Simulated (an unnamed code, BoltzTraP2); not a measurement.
# Strain and the band edges of Al2O3 (Corundum)

What does a small strain do to the gap and valleys of Al2O3 (Corundum)?

Method: DFT LDA, scalar-relativistic, plane waves, PAW, in the unnamed code.

**Measured values to reproduce.**

For Al2O3, alpha (corundum) (high-purity reference sample), “Multi-petahertz electron interference in Cr:Al2O3 solid-state material” (2018, pmc:5906618) quotes earlier work: band gap (optical band gap of host from absorption) 8.7 eV [literature value quoted for a high-purity sample; optical absorption edge, temperature …].

## 1. The starting structure

It takes space group R-3c (No. 167, trigonal). Conventional cell: a = 4.761 Å, b = 4.761 Å, c = 12.996 Å, α = 90.00°, β = 90.00°, γ = 120.00°. Nearest to Al lie 6 O at 1.85 to 1.97 Å. O has 4 Al at 1.85 to 1.97 Å nearest. Farther neighbours and most contacts between anions are not listed.

As a file:

```cif
data_structure
_symmetry_space_group_name_H-M 'P 1'
_symmetry_Int_Tables_number 1
_cell_length_a 5.1302
_cell_length_b 5.1302
_cell_length_c 5.1302
_cell_angle_alpha 55.287
_cell_angle_beta 55.287
_cell_angle_gamma 55.287
_cell_volume 85.02
loop_
_atom_site_label
_atom_site_type_symbol
_atom_site_fract_x
_atom_site_fract_y
_atom_site_fract_z
_atom_site_occupancy
Al1 Al 0.35216 0.35216 0.35216 1
Al2 Al 0.14784 0.14784 0.14784 1
Al3 Al 0.64784 0.64784 0.64784 1
Al4 Al 0.85216 0.85216 0.85216 1
O5 O 0.55668 0.94332 0.25000 1
O6 O 0.25000 0.55668 0.94332 1
O7 O 0.94332 0.25000 0.55668 1
O8 O 0.44332 0.05668 0.75000 1
O9 O 0.75000 0.44332 0.05668 1
O10 O 0.05668 0.75000 0.44332 1
```

## 2. The cell as tabulated

The cell keeps its given size, so that the results do not carry the functional's error in volume. The ions relax in it.

input.yaml reads:

```yaml
crystal:
  lattice:
    - [2.38025, 1.374238, 4.331867]
    - [-2.38025, 1.374238, 4.331867]
    - [0.0, -2.748476, 4.331867]
  atoms:
    - { symbol: Al, position: [0.35216, 0.35216, 0.35216] }
    - { symbol: Al, position: [0.14784, 0.14784, 0.14784] }
    - { symbol: Al, position: [0.64784, 0.64784, 0.64784] }
    - { symbol: Al, position: [0.85216, 0.85216, 0.85216] }
    - { symbol: O, position: [0.55668, 0.94332, 0.25] }
    - { symbol: O, position: [0.25, 0.55668, 0.94332] }
    - { symbol: O, position: [0.94332, 0.25, 0.55668] }
    - { symbol: O, position: [0.44332, 0.05668, 0.75] }
    - { symbol: O, position: [0.75, 0.44332, 0.05668] }
    - { symbol: O, position: [0.05668, 0.75, 0.44332] }
kpoints:
  mp_grid: { grid: [6, 6, 6] }
hamiltonian:
  xc: lda
scf:
  occupations: { method: gaussian, width: 0.02 }
output:
  forces: true
  stress: true
  eigenvalues: true
  populations: true
relax:
  adjacent_minimum: "off"
  f_tol: 0.001
  max_steps: 60
```

Started as:

```
dft run input.yaml --threads 4 --pin off --max-ram 16384MiB --backend cpu --events-out ev --progress --plain --runs-dir out
```

Numbers of over 12 decimals in the logs are rounded to 6 here.

What it wrote:

```text
Engine: dft, aarch64-unknown-linux-gnu
Pseudopotentials: kind: paw
Pseudopotential: Al, paw, valence charge 3, recommended cutoff 420 eV (normal), Al.paw
Pseudopotential: O, paw, valence charge 6, recommended cutoff 420 eV (normal), O.paw
Functional definition: SPW92
  exchange = slater_x
  correlation = pw_c
Crystal: 10 atoms, lattice volume = 85.018 Å³
Basis set: ecut = 420 eV, 1653 PW (Γ)
[...]
- { symbol: O, position: [0.75, 0.444357, 0.055643] }
    - { symbol: O, position: [0.055643, 0.75, 0.444357] }
--- Löwdin populations: 10 sites ---
  site symbol       q [e]
     0     Al      1.7469
     1     Al      1.7469
     2     Al      1.7469
     3     Al      1.7469
     4      O      6.7706
     5      O      6.7706
     6      O      6.7706
     7      O      6.7706
     8      O      6.7706
     9      O      6.7706
  spilling = 0.008095 (of n_electrons = 48.000000)
[key lines of the parts left out:]
SCF converged after 3 iterations
Free energy (F): -5399.826875 eV
Fermi energy:    10.464063 eV
P = ⅓ Tr σ = -5.2383 GPa (-52.383 kbar)
```

It took 10 s on 4 threads of Arm Neoverse N1, shared host; peak memory 0.42 GiB; 38 s of CPU time.

No atom moved by 0.005 Å in the relaxation.

Numbers from this step:

```yaml
free_energy: -5399.8269 eV
pressure: -5.238 GPa
energy_per_atom: -539.9827 eV
volume_per_atom: 8.502 Å³
vbm_k: 0, 0, 0
cbm_k: 0, 0, 0
gap_on_the_ground_state_mesh: 6.179 eV
direct_gap_on_the_ground_state_mesh: 6.179 eV
```

## 3. Curvature at the band edges

The curvature is taken from levels at small steps around each extremum, in 13 directions and at two step lengths.

input.yaml reads:

```yaml
crystal:
  lattice:
    - [2.3802500188, 1.3742379891, 4.331867]
    - [-2.3802500188, 1.3742379891, 4.331867]
    - [0.0, -2.7484759782, 4.331867]
  atoms:
    - { symbol: Al, position: [0.3520371643, 0.3520371643, 0.3520371643] }
    - { symbol: Al, position: [0.1479628357, 0.1479628357, 0.1479628357] }
    - { symbol: Al, position: [0.6479628357, 0.6479628357, 0.6479628357] }
    - { symbol: Al, position: [0.8520371643, 0.8520371643, 0.8520371643] }
    - { symbol: O, position: [0.5556425398, 0.9443574602, 0.25] }
    - { symbol: O, position: [0.25, 0.5556425398, 0.9443574602] }
    - { symbol: O, position: [0.9443574602, 0.25, 0.5556425398] }
    - { symbol: O, position: [0.4443574602, 0.0556425398, 0.75] }
    - { symbol: O, position: [0.75, 0.4443574602, 0.0556425398] }
    - { symbol: O, position: [0.0556425398, 0.75, 0.4443574602] }
kpoints:
  mp_grid: { grid: [6, 6, 6] }
hamiltonian:
  xc: lda
scf:
  occupations: { method: gaussian, width: 0.01 }
  n_extra_bands: 16
output:
  eigenvalues: true
  eigenstates:
    kpoints:
      - [0.0, 0.0, 0.0]
      - [0.003030628, -0.003030628, 0.0]
      - [0.001749734, 0.001749734, -0.003499468]
      - [0.005515504, 0.005515504, 0.005515504]
      - [0.003380227, -0.000905729, -0.002474498]
      - [0.000905729, -0.003380227, 0.002474498]
      - [0.006043028, 0.001757073, 0.003900051]
      - [-0.001757073, -0.006043028, -0.003900051]
      [... 151 more points cut here ...]
checkpoint:
  read: start.run
  write: ck
  compress: false
  write_wavefunctions: false
  write_every: 100000
```

What it wrote:

```text
[...]
Crystal: 10 atoms, lattice volume = 85.018 Å³
Basis set: ecut = 420 eV, 1653 PW (Γ)
Bands: 40, of which v1, the nominal top of the filled ones, is band 24 counted from 1 (23 counted from 0)
Symmetry: 12 space group operations
[...]
k-points: 32 of 216
[...]
--- Band table (eV; the first three rows and the last of 32) ---
  k-point 0: bands = [... 20 lower, 6.8889, 7.3555, 7.3555, 7.3744, 13.5537, 16.3493, 17.9245, 18.7533, ... 12 higher]
  k-point 1: bands = [... 20 lower, 6.6926, 7.0411, 7.3148, 7.3302, 14.1732, 16.8494, 17.5205, 18.3331, ... 12 higher]
  k-point 2: bands = [... 20 lower, 6.5315, 6.8368, 7.1624, 7.1973, 15.4580, 17.0199, 17.3183, 17.7488, ... 12 higher]
  k-point 31: bands = [... 20 lower, 7.0158, 7.0158, 7.0158, 7.0158, 15.9374, 15.9374, 18.2398, 18.2398, ... 12 higher]
[key lines of the parts left out:]
SCF converged after 2 iterations
Free energy (F): -5399.826875 eV
Fermi energy:    10.464067 eV
```

Elapsed: 11 s, on 4 threads; peak memory 0.49 GiB; 43 s of CPU time.

This step gave:

- gap: 6.179 eV
- least direct gap at the extrema: 6.179 eV

Principal masses from central differences at 0.008 and 0.03 1/Å; none where several bands meet, where no mass tensor could be fitted or where the gap at the point is too small for a parabola. Band extrema:

```
      band  point  k1    k2    k3  valleys in the zone  degeneracy  E - E_VBM (eV)  direct gap there (eV)  m1 (m_e)  m2 (m_e)  m3 (m_e)  DOS mass of one valley (m_e)  conductivity mass (m_e)  non-parabolicity (1/eV)
conduction      Γ   0     0     0                    1           1           6.179                  6.179     0.382     0.382     0.411                         0.392                    0.391                        -
   valence      Γ   0     0     0                    1           1               0                  6.179         -         -         -                             -                        -                        -
   valence      F   0  -0.5  -0.5                    3           1          -0.237                  9.634      1.02      3.02      13.2                          3.44                     2.16                        -
```

The refined gap is 6.179 eV, within a few meV of the value on the ground-state mesh.

## 4. Strained cell: uniform, +0.5 %

Uniform scaling of the cell gives the volume potentials and the stiffness against it.

The cell differs from the one that the last finished run ended in (a 5.130 → 5.156 Å, b 5.130 → 5.156 Å, c 5.130 → 5.156 Å).

input.yaml reads:

```yaml
crystal:
  lattice:
    - [2.3921512689, 1.3811091791, 4.353526335]
    - [-2.3921512689, 1.3811091791, 4.353526335]
    - [0.0, -2.7622183581, 4.353526335]
  atoms:
    - { symbol: Al, position: [0.3520371643, 0.3520371643, 0.3520371643] }
    - { symbol: Al, position: [0.1479628357, 0.1479628357, 0.1479628357] }
    - { symbol: Al, position: [0.6479628357, 0.6479628357, 0.6479628357] }
    - { symbol: Al, position: [0.8520371643, 0.8520371643, 0.8520371643] }
    - { symbol: O, position: [0.5556425398, 0.9443574602, 0.25] }
    - { symbol: O, position: [0.25, 0.5556425398, 0.9443574602] }
    - { symbol: O, position: [0.9443574602, 0.25, 0.5556425398] }
    - { symbol: O, position: [0.4443574602, 0.0556425398, 0.75] }
    - { symbol: O, position: [0.75, 0.4443574602, 0.0556425398] }
    - { symbol: O, position: [0.0556425398, 0.75, 0.4443574602] }
kpoints:
  mp_grid: { grid: [6, 6, 6] }
hamiltonian:
  xc: lda
scf:
  occupations: { method: gaussian, width: 0.01 }
  n_extra_bands: 10
output:
  forces: true
  stress: true
  eigenvalues: true
  eigenstates: { kpoints: [[0.0, 0.0, 0.0], [0.0, 0.0, 0.0]] }
  write_potential: true
  volumetric_format: npy
relax:
  adjacent_minimum: "off"
  f_tol: 0.002
  max_steps: 30
```

What it wrote:

```text
[...]
- { symbol: Al, position: [0.647931, 0.647931, 0.647931] }
    - { symbol: Al, position: [0.852069, 0.852069, 0.852069] }
    - { symbol: O, position: [0.555470, 0.944530, 0.250000] }
    - { symbol: O, position: [0.25, 0.555470, 0.944530] }
    - { symbol: O, position: [0.944530, 0.250000, 0.555470] }
    - { symbol: O, position: [0.444530, 0.055470, 0.750000] }
    - { symbol: O, position: [0.75, 0.444530, 0.055470] }
    - { symbol: O, position: [0.055470, 0.75, 0.444530] }
[key lines of the parts left out:]
SCF converged after 3 iterations
Free energy (F): -5399.770725 eV
Fermi energy:    10.176067 eV
P = ⅓ Tr σ = -8.6701 GPa (-86.701 kbar)
```

Run time: 9.8 s. Hardware: 4 threads; peak memory 0.4 GiB.

No atom moved by 0.005 Å in the relaxation.

From the run's Fermi level; bands 1 to 24 are filled. Levels at the listed points:

```
k1  k2  k3  band 22 (eV)  band 23 (eV)  band 24 (eV)  band 25 (eV)  band 26 (eV)  band 27 (eV)
 0   0   0         -3.01         -3.01        -2.997         2.997         5.863         7.366
 0   0   0         -3.01         -3.01        -2.997         2.997         5.863         7.366
```

The pressure is -8.67 GPa.

## 5. Strained cell: uniform, -0.5 %

The same strain reversed: the difference of the two runs gives the linear term.

The cell differs from the one that the last finished run ended in (a 5.156 → 5.105 Å, b 5.156 → 5.105 Å, c 5.156 → 5.105 Å).

input.yaml: that of step 4 with these lines changed.

```diff
@@ -2,5 +2,5 @@
   lattice:
-    - [2.3921512689, 1.3811091791, 4.353526335]
-    - [-2.3921512689, 1.3811091791, 4.353526335]
-    - [0.0, -2.7622183581, 4.353526335]
+    - [2.3683487688, 1.3673667992, 4.310207665]
+    - [-2.3683487688, 1.3673667992, 4.310207665]
+    - [0.0, -2.7347335983, 4.310207665]
   atoms:
```

What it wrote:

```text
[...]
Crystal: 10 atoms, lattice volume = 83.749 Å³
Basis set: ecut = 420 eV, 1593 PW (Γ)
Bands: 34, of which v1, the nominal top of the filled ones, is band 24 counted from 1 (23 counted from 0)
Symmetry: 12 space group operations
[...]
k-points: 32 of 216
[...]
- { symbol: Al, position: [0.648012, 0.648012, 0.648012] }
    - { symbol: Al, position: [0.851988, 0.851988, 0.851988] }
    - { symbol: O, position: [0.555824, 0.944176, 0.250000] }
    - { symbol: O, position: [0.250000, 0.555824, 0.944176] }
    - { symbol: O, position: [0.944176, 0.250000, 0.555824] }
    - { symbol: O, position: [0.444176, 0.055824, 0.75] }
    - { symbol: O, position: [0.75, 0.444176, 0.055824] }
    - { symbol: O, position: [0.055824, 0.75, 0.444176] }
[key lines of the parts left out:]
SCF converged after 4 iterations
Free energy (F): -5399.854241 eV
Fermi energy:    10.758516 eV
P = ⅓ Tr σ = -1.5722 GPa (-15.722 kbar)
```

It took 7.2 s on 4 threads; peak memory 0.4 GiB; 27 s of CPU time.

No atom moved by 0.005 Å in the relaxation.

From the run's Fermi level; bands 1 to 24 are filled. Levels at the listed points:

```
k1  k2  k3  band 22 (eV)  band 23 (eV)  band 24 (eV)  band 25 (eV)  band 26 (eV)  band 27 (eV)
 0   0   0        -3.209        -3.209        -3.183         3.183         5.906         7.555
 0   0   0        -3.209        -3.209        -3.183         3.183         5.906         7.555
```

The pressure is -1.57 GPa.

## 6. Strained cell: along x, +0.5 %

A stretch along x gives the potentials and stresses for that axis.

The cell differs from the one that the last finished run ended in (a 5.105 → 5.136 Å, b 5.105 → 5.136 Å, c 5.105 → 5.130 Å, γ 55.3 → 55.5°).

input.yaml: that of step 5 with these lines changed.

```diff
@@ -2,5 +2,5 @@
   lattice:
-    - [2.3683487688, 1.3673667992, 4.310207665]
-    - [-2.3683487688, 1.3673667992, 4.310207665]
-    - [0.0, -2.7347335983, 4.310207665]
+    - [2.3921512689, 1.3742379891, 4.331867]
+    - [-2.3921512689, 1.3742379891, 4.331867]
+    - [0.0, -2.7484759782, 4.331867]
   atoms:
```

What it wrote:

```text
[...]
Crystal: 10 atoms, lattice volume = 85.443 Å³
Basis set: ecut = 420 eV, 1657 PW (Γ)
Bands: 34, of which v1, the nominal top of the filled ones, is band 24 counted from 1 (23 counted from 0)
Symmetry: 4 space group operations
[...]
k-points: 68 of 216
[...]
- { symbol: Al, position: [0.648243, 0.647929, 0.647434] }
    - { symbol: Al, position: [0.852071, 0.851757, 0.852566] }
    - { symbol: O, position: [0.555398, 0.944602, 0.250000] }
    - { symbol: O, position: [0.250126, 0.555428, 0.944252] }
    - { symbol: O, position: [0.944572, 0.249874, 0.555748] }
    - { symbol: O, position: [0.444602, 0.055398, 0.75] }
    - { symbol: O, position: [0.749874, 0.444572, 0.055748] }
    - { symbol: O, position: [0.055428, 0.750126, 0.444252] }
[key lines of the parts left out:]
SCF converged after 4 iterations
Free energy (F): -5399.809923 eV
Fermi energy:    10.373463 eV
P = ⅓ Tr σ = -6.4254 GPa (-64.254 kbar)
```

The job ended after 19 s (4 threads; peak memory 0.46 GiB).

No atom moved by 0.005 Å in the relaxation.

From the run's Fermi level; bands 1 to 24 are filled. Levels at the listed points:

```
k1  k2  k3  band 22 (eV)  band 23 (eV)  band 24 (eV)  band 25 (eV)  band 26 (eV)  band 27 (eV)
 0   0   0        -3.103        -3.074        -3.048         3.048         5.852         7.429
 0   0   0        -3.103        -3.074        -3.048         3.048         5.852         7.429
```

## 7. Strained cell: along x, -0.5 %

The opposite sign, so that central differences cancel the even orders.

The cell differs from the one that the last finished run ended in (a 5.136 → 5.125 Å, b 5.136 → 5.125 Å, γ 55.5 → 55.1°).

input.yaml: that of step 6 with these lines changed.

```diff
@@ -2,4 +2,4 @@
   lattice:
-    - [2.3921512689, 1.3742379891, 4.331867]
-    - [-2.3921512689, 1.3742379891, 4.331867]
+    - [2.3683487688, 1.3742379891, 4.331867]
+    - [-2.3683487688, 1.3742379891, 4.331867]
     - [0.0, -2.7484759782, 4.331867]
```

What it wrote:

```text
[...]
Crystal: 10 atoms, lattice volume = 84.593 Å³
Basis set: ecut = 420 eV, 1645 PW (Γ)
Bands: 34, of which v1, the nominal top of the filled ones, is band 24 counted from 1 (23 counted from 0)
Symmetry: 4 space group operations
[...]
k-points: 68 of 216
[...]
- { symbol: Al, position: [0.647685, 0.648010, 0.648510] }
    - { symbol: Al, position: [0.851990, 0.852315, 0.851490] }
    - { symbol: O, position: [0.555947, 0.944053, 0.25] }
    - { symbol: O, position: [0.249897, 0.555844, 0.944451] }
    - { symbol: O, position: [0.944156, 0.250103, 0.555549] }
    - { symbol: O, position: [0.444053, 0.055947, 0.75] }
    - { symbol: O, position: [0.750103, 0.444156, 0.055549] }
    - { symbol: O, position: [0.055844, 0.749897, 0.444451] }
[key lines of the parts left out:]
SCF converged after 4 iterations
Free energy (F): -5399.837383 eV
Fermi energy:    10.563936 eV
P = ⅓ Tr σ = -4.0182 GPa (-40.182 kbar)
```

Elapsed: 20 s, on 4 threads; peak memory 0.46 GiB.

No atom moved by 0.005 Å in the relaxation.

From the run's Fermi level; bands 1 to 24 are filled. Levels at the listed points:

```
k1  k2  k3  band 22 (eV)  band 23 (eV)  band 24 (eV)  band 25 (eV)  band 26 (eV)  band 27 (eV)
 0   0   0        -3.153        -3.139        -3.122         3.122         5.909         7.484
 0   0   0        -3.153        -3.139        -3.122         3.122         5.909         7.484
```

## 8. Strained cell: along z, +0.5 %

A stretch along z gives the potentials and stresses for that axis.

The cell differs from the one that the last finished run ended in (a 5.125 → 5.149 Å, b 5.125 → 5.149 Å, c 5.130 → 5.149 Å).

input.yaml: that of step 7 with these lines changed.

```diff
@@ -2,5 +2,5 @@
   lattice:
-    - [2.3683487688, 1.3742379891, 4.331867]
-    - [-2.3683487688, 1.3742379891, 4.331867]
-    - [0.0, -2.7484759782, 4.331867]
+    - [2.3802500188, 1.3742379891, 4.353526335]
+    - [-2.3802500188, 1.3742379891, 4.353526335]
+    - [0.0, -2.7484759782, 4.353526335]
   atoms:
```

What it wrote:

```text
[...]
Crystal: 10 atoms, lattice volume = 85.443 Å³
Basis set: ecut = 420 eV, 1653 PW (Γ)
Bands: 34, of which v1, the nominal top of the filled ones, is band 24 counted from 1 (23 counted from 0)
Symmetry: 12 space group operations
[...]
k-points: 32 of 216
[...]
- { symbol: Al, position: [0.648112, 0.648112, 0.648112] }
    - { symbol: Al, position: [0.851888, 0.851888, 0.851888] }
    - { symbol: O, position: [0.555730, 0.944270, 0.250000] }
    - { symbol: O, position: [0.250000, 0.555730, 0.944270] }
    - { symbol: O, position: [0.944270, 0.250000, 0.555730] }
    - { symbol: O, position: [0.444270, 0.055730, 0.75] }
    - { symbol: O, position: [0.75, 0.444270, 0.055730] }
    - { symbol: O, position: [0.055730, 0.75, 0.444270] }
[key lines of the parts left out:]
SCF converged after 4 iterations
Free energy (F): -5399.809420 eV
Fermi energy:    10.369687 eV
P = ⅓ Tr σ = -6.3636 GPa (-63.636 kbar)
```

It took 9.8 s on 4 threads; peak memory 0.4 GiB.

[end of part 1 of 2]

[Launcher and loader lines and one remark on files are left out of these logs.]

[Logs are printed without paths, hosts, clocks, repeated set-up lines and the standing remarks that a program may print on its own settings, such as how far it seeks lower states.]

[Hosts, paths, dates, database ids (printed as entryN), source tags and the programs' standing remarks are cut or masked in the printed files.]
